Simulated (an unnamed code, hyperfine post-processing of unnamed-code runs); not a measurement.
# ZrVF6: paramagnetic NMR shifts, part 2 of 2

How far does V shift the 19F and 91Zr resonances of ZrVF6 at 298 K?

DFT, PBEsol+U, plane-wave PAW, default files, collinear spin, scalar-relativistic.

So far. Step 2 (The ferromagnetic state): Spin density in the ac plane at fractional y = 0.247, with atoms of F within 0.2 Å of it.

**3. Spin flips (continued)**

The parallel state has -23649.8635 eV at zero smearing. Each flip reverses one ion with all its periodic images. It gives an energy and, by half the change of the contact field, the share of that set of ions in each shift at 298 K (ppm; atoms of one site can get unlike shares):

```
atom reversed  energy (eV)  change (meV)            F     Zr
           V3  -23649.8705          -7.0  -2920 / -65  -5870
```

In mean-field theory Θ = ΔE (S + 1) / (6 S k_B): Θ = -23 K. Couplings between an ion and its own images are missing, and in this cell images lie no farther than 1.2 times the shortest distance between magnetic ions, so couplings that may matter are lost and this Θ is not relied on. Θ = 0 is used for the shifts.

**4. Cost against result**

Spin transfer to the ligands hangs on how far the functional delocalises the open shell, so other levels show how much the fields depend on it.

Contact fields (T) with all moments parallel; times on 4 threads of Arm Neoverse N1, shared host.

```
              level  moment (μB)  time       F     Zr
PBEsol +U V 3.25 eV         6.00  39 s  -0.795  -3.13
   PBEsol +U V 2 eV         6.00  44 s  -0.796  -3.59
      LDA +U V 2 eV         6.00  43 s   -1.04  -3.49
```

**5. Shifts at temperature**

The shift is δ = B · g μB (S + 1) / (3 k_B (T − Θ)) with g = 2; at 298 K and Θ = 0 K one tesla gives 3757 ppm. The anisotropy is a sum over point dipoles on the V ions, scaled alike; on atoms bound to V, spin in their own p shell adds an anisotropy that this leaves out.

```
site  nucleus  δ_iso (ppm)  with the calculated Θ  reduced anisotropy (ppm)  asymmetry
   F      19F        -2990                  -2780                      2240       0.00
  Zr     91Zr       -11700                 -10900                       0.0       0.00
```

The reduced anisotropy is δ_zz − δ_iso, with zz the principal value farthest from δ_iso. The Weiss constant adds its own doubt: exchange couplings from semilocal functionals with a U can miss even their sign, and a Θ lower by 100 K would lower every shift by 25 %.

19F MAS at 9.4 T (376.7 MHz), 20 kHz, 298 K; contact and dipolar shift alone, no orbital or quadrupolar part; the isotropic lines and the strongest sidebands, 30 of 70 lines. Lines of the NMR spectrum (strongest = 100):

```
position (ppm)     label  intensity
       -4156.4     F -22         26
       -4103.3     F -21         59
       -4050.2     F -20         96
       -3997.1     F -19        100
       -3944.0     F -18         84
       -3890.9     F -17         73
       -3837.8     F -16         47
       -3784.8     F -15         31
       -3731.7     F -14         24
       -3678.6     F -13         24
       -3625.5     F -12         37
       -3572.4     F -11         40
       -3519.3     F -10         39
       -3466.2      F -9         26
       -3413.1      F -8         21
       -3360.1      F -7         23
       -3307.0      F -6         30
       -3253.9      F -5         31
       -3200.8      F -4         22
       -3147.7      F -3         20
       -3094.6      F -2         21
       -3041.5      F -1         29
       -2988.4  F centre         22
       -2882.3      F +2         22
       -2829.2      F +3         23
       -2776.1      F +4         20
       -2669.9      F +6         21
       -2616.8      F +7         22
       -2457.5     F +10         22
       -2298.3     F +13         20
```

**6. A run that failed**

One trial run was spoilt on purpose (no occupation method).

File input.yaml:

```yaml
crystal:
  lattice:
    - [0.0, 8.121, 8.121]
    - [4.0605, 0.0, 4.0605]
    - [4.0605, 4.0605, 0.0]
  atoms:
    - { symbol: Zr, position: [0.0, 0.0, 0.0] }
    - { symbol: Zr, position: [0.5, 0.0, 0.0] }
    - { symbol: V, position: [0.25, 0.5, 0.5], spin: 3.0 }
    - { symbol: V, position: [0.75, 0.5, 0.5], spin: 3.0 }
    - { symbol: F, position: [0.3767449466, 0.7534901626, 0.2465099722] }
    - { symbol: F, position: [0.8767449466, 0.7534901626, 0.2465099722] }
    - { symbol: F, position: [0.1232550534, 0.2465098374, 0.7534900278] }
    - { symbol: F, position: [0.6232550534, 0.2465098374, 0.7534900278] }
    - { symbol: F, position: [0.3767449466, 0.2465099722, 0.2465099722] }
    - { symbol: F, position: [0.8767449466, 0.2465099722, 0.2465099722] }
    - { symbol: F, position: [0.3767449466, 0.2465099722, 0.7534901626] }
    - { symbol: F, position: [0.8767449466, 0.2465099722, 0.7534901626] }
    - { symbol: F, position: [0.1232550534, 0.7534900278, 0.7534900278] }
    - { symbol: F, position: [0.6232550534, 0.7534900278, 0.7534900278] }
    - { symbol: F, position: [0.1232550534, 0.7534900278, 0.2465098374] }
    - { symbol: F, position: [0.6232550534, 0.7534900278, 0.2465098374] }
magnetization:
  spin_polarized: true
kpoints:
  mp_grid: { grid: [5, 5, 5] }
scf:
  lower_state_search: "off"
  max_iter: 75
hamiltonian:
  xc: pbesol
  hubbard: [{ species: V, l: d, u_eff: 3.25 }]
output:
  efg:
    contact_densities: true
    quadrupole_moments_barn: { Zr: -0.176, V: -0.052 }
  forces: true
```

Started as:

```console
$ dft run input.yaml --threads 4 --pin off --max-ram 8192MiB --backend cpu --events-out ev --progress --plain --runs-dir out
```

What it wrote:

```text
Error: YAML parse error: `scf.occupations.method` is required: fixed only where the cell keeps a band gap throughout the run, explicit beside scf.occupations.values (under evaluate: without them), else a smearing such as fermi_dirac (scf.occupations.width is optional; its entry in the input reference gives the default)
```

Elapsed: 0.03 s, on 4 threads of Arm Neoverse N1, shared host; peak memory 0.023 GiB.

The program refused it. It gives no fields.

**7. Outcome**

```
spin of V                                    : 1.50
Weiss constant, mean field (rough, not used) : -23 K
19F contact shift at 298 K, Θ = 0 K          : -2990 ppm
91Zr contact shift at 298 K, Θ = 0 K         : -11700 ppm
```

What this shows: At 298 K the V moments shift 19F on F by -2990 ppm and 91Zr on Zr by -11700 ppm, scaled with a pure Curie law. No measured Weiss constant is at hand, and the one from single flips is too rough to scale with, so the shifts are given for a pure Curie law; each 30 K of Θ would move them by about 10 %. The flip reverses only 6 of the 12 nearest couplings; if all are alike and farther ones are small, Θ would be near -45 K, and at 298 K every shift would be 0.87 times the value at Θ = 0. The calculated Θ of -23 K would multiply them by 0.93. Over the levels shown that keep the moment, the field at F runs from -1.04 T (LDA +U V 2 eV) to -0.795 T (PBEsol +U V 3.25 eV). 1 further run of this session (trial settings, or flips that did not finish) is not shown. All this holds only well above the ordering temperature and the strongest exchange, neither of which is computed. The orbital (chemical) shift and the pseudocontact shift from g anisotropy are not included. For anions bound to the magnetic ion the point-dipole anisotropy lacks the spin in their own p orbitals, and their lines are broad and relax fast. The dipole sum is for a spherical crystallite; bulk susceptibility, which broadens real lines, and quadrupolar couplings are left out.

[Logs are printed without paths, hosts, clocks, repeated set-up lines and the standing remarks that a program may print on its own settings, such as how far it seeks lower states.]

[Hosts, paths, dates, database ids (printed as entryN), source tags and the programs' standing remarks are cut or masked in the printed files.]
